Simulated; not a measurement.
## Predicting a coupling of GdSi2 from a short series in added charge

One exchange coupling of GdSi2 was computed for several values of added charge. Fit a simple law to all rows but one, and predict the row left out.

Main program and level: unnamed code; LDA with U = 6 eV on Gd f; plane-wave spin-polarised DFT, collinear, default PAW files, exchange couplings from one run's states.

### Step 1. Starting point

Symmetry: P6/mmm, No. 191, hexagonal system. The conventional cell has a = 4.059 Å, b = 4.059 Å, c = 4.071 Å, α = 90.00°, β = 90.00°, γ = 120.00°. Gd has 12 Si at 3.10 Å nearest. Nearest to Si lie 3 Si at 2.34 Å and 6 Gd at 3.10 Å. Farther neighbours are not listed.

### Step 2. The reference run

input.yaml

```yaml
crystal:
  lattice:
    - [4.0593057695, 0.0, 0.0]
    - [-2.0296528848, 3.5154619181, 0.0]
    - [0.0, 0.0, 8.1429925]
  atoms:
    - { symbol: Gd, position: [0.0, 0.0, 0.0], spin: 7.1 }
    - { symbol: Gd, position: [0.0, 0.0, 0.5], spin: -7.1 }
    - { symbol: Si, position: [0.66666667, 0.33333333, 0.25] }
    - { symbol: Si, position: [0.66666667, 0.33333333, 0.75] }
    - { symbol: Si, position: [0.33333333, 0.66666667, 0.25] }
    - { symbol: Si, position: [0.33333333, 0.66666667, 0.75] }
magnetization:
  spin_polarized: true
kpoints:
  mp_grid: { grid: [12, 12, 5] }
  band_path:
    path:
      - [0.0, 0.0, 0.0]
      - [0.5, 0.0, 0.0]
      - [0.3333333333, 0.3333333333, 0.0]
      - [0.0, 0.0, 0.0]
      - [0.0, 0.0, 0.5]
      - [0.5, 0.0, 0.5]
      - [0.3333333333, 0.3333333333, 0.5]
    npoints: 11
hamiltonian:
  xc: lda
  hubbard:
    sites: [{ species: Gd, l: f, u_eff: 6.0 }]
    projectors: ortho-atomic
scf:
  occupations: { method: fermi_dirac, width: 0.1 }
  lower_state_search: "off"
output:
  write_bands: true
  eigenstates:
    nscf_kmesh: { grid: [12, 12, 5] }
    top_band: c78
    exchange_couplings: { magnetic: [{ species: Gd }] }
checkpoint:
  read: ground.run
```

The run is started by

```console
$ dft run input.yaml --threads 4 --pin off --max-ram 8192MiB --backend cpu --events-out ev --progress --plain --runs-dir out
```

Numbers of over 12 decimals in the logs are rounded to 6 here.

Log:

```text
[...]
k-point 1 ↑: bands = [... 22 lower, 9.6146, 11.1637, 11.2091, 11.2091, 11.3864, 11.8583, 12.9035, 12.9035, ... 10 higher]
  k-point 2 ↑: bands = [... 22 lower, 9.3598, 11.3254, 11.5385, 11.5385, 11.6046, 12.2143, 12.2143, 12.3244, ... 10 higher]
  k-point 56 ↓: bands = [... 22 lower, 9.6513, 9.9353, 9.9353, 13.9438, 14.1403, 14.1403, 14.4118, 14.6634, ... 10 higher]
Occupation matrices written to <dir>
[key lines of the parts left out:]
SCF converged after 2 iterations
Magnetization: -0.0000 μB (26.0000 up, 26.0000 down)
Free energy (F): -20691.624898 eV
Fermi energy:    12.200028 eV
```

The job ended after 8 min (4 threads of Arm Neoverse V2, shared host; peak memory 3.1 GiB).

The state is antiferromagnetic, the couplings are taken by the formula for constrained moments, and E = −Σ J_ij e_i·e_j over ordered pairs of unit vectors. The series follows the Gd–Gd pairs at 4.07 Å that are the strongest in this run. The other runs add or remove electrons against a uniform background charge and converge the same order anew.

### Step 3. The series

| added electrons n (a cell) | J (meV) | mean-field temperature (K) | largest moment (μB) | cheapest rotation on the mesh | gap |
| --- | --- | --- | --- | --- | --- |
| -0.8 | -0.6519 | 78.8 | 7.10 | not negative | none |
| -0.4 | ? | ? | ? | ? | ? |
| 0 | -0.8197 | 121 | 7.12 | not negative | none |
| +0.8 | -0.8447 | 104 | 7.13 | not negative | none |

The cheapest rotation is the lowest energy of a small turn of the moments; a negative one marks a state that is not the lowest by its couplings. Wanted: J at added electrons n = -0.4.

### Step 4. The fit

J follows the band filling; over a short range a straight line is the first thing to try: |J| = a + b n.

| x = n | y = \|J\| | x − x̄ | y − ȳ | fit |
| --- | --- | --- | --- | --- |
| -0.8 | 0.6519 | -0.8 | -0.120 | 0.6757 |
| 0 | 0.8197 | 0 | 0.0476 | 0.7721 |
| 0.8 | 0.8447 | 0.8 | 0.0726 | 0.8685 |

With x̄ = 0 and ȳ = 0.7721, least squares gives b = Σ(x − x̄)(y − ȳ)/Σ(x − x̄)² = 0.1205 and a = ȳ − b x̄ = 0.7721. At x = -0.4 the line gives y = 0.7239, so J = -0.724 meV.

### Step 5. Results

| Quantity | Value |
| --- | --- |
| J predicted by the fit | -0.724 meV |
| J of the withheld run | -0.745 meV |
| mean-field temperature of the withheld run | 105 K |
| largest moment of the withheld run | 7.11 μB |
| its cheapest rotation and gap | not negative, none |

The fit predicts -0.724 meV, and the withheld run gave -0.745 meV: a miss of 2.9 %. The line holds the rows used within 6 % of J. The size of J changes by 0.12 meV for each added electron a cell.

**Limits.** Leaving out the upper third of the empty bands moves the rigid couplings by up to 8.4 % in these runs, a measure of how firm the rows are. Doping is by a uniform background charge. Couplings of f moments are uncertain: rigid ones can be several times the constrained ones, and both can miss. Temperatures are mean-field values for classical spins, which lie above the model's own transition. Against total energies, these couplings put the other orders at 11 meV («antiferro q=(0,1/2,0) +−», self-consistent 12), 13 meV («antiferro q=(0,1/2,1/2) +−», self-consistent 15) and 23 meV («ferro +», self-consistent 24) a magnetic atom above «antiferro q=(0,0,1/2) +−» (free energies at a smearing of 0.1 eV; pairs out to 10.8 Å, the last 1 Å of which moves the sums by up to 0.86 meV; q in fractions of the reciprocal vectors of the smallest cell). The cell is a computed entry of a database, at its computed volume; whether it is the phase that this substance takes at low temperature was not checked, so the results belong to this structure alone. Left out of this account: 1 Monte Carlo run that failed a check (kept pairs that miss the full mean field or do not join the spins in all directions, a cold end out of equilibrium, or a doubtful anisotropy). The program's own search for lower states was off in the run that this rests on. The 4f shell is half filled, so it carries no orbital moment to first order.

[Logs and program files are shortened in this print: banners, set-up blocks, solver, clock and traceback lines can be left out without a mark of their own.]

[Logs are printed without paths, hosts, clocks, repeated set-up lines and the standing remarks that a program may print on its own settings, such as how far it seeks lower states.]

[Hosts, paths, dates, database ids (printed as entryN), source tags and the programs' standing remarks are cut or masked in the printed files.]

[Where a cell is said to come from a database of computed structures, the database is the Materials Project.]
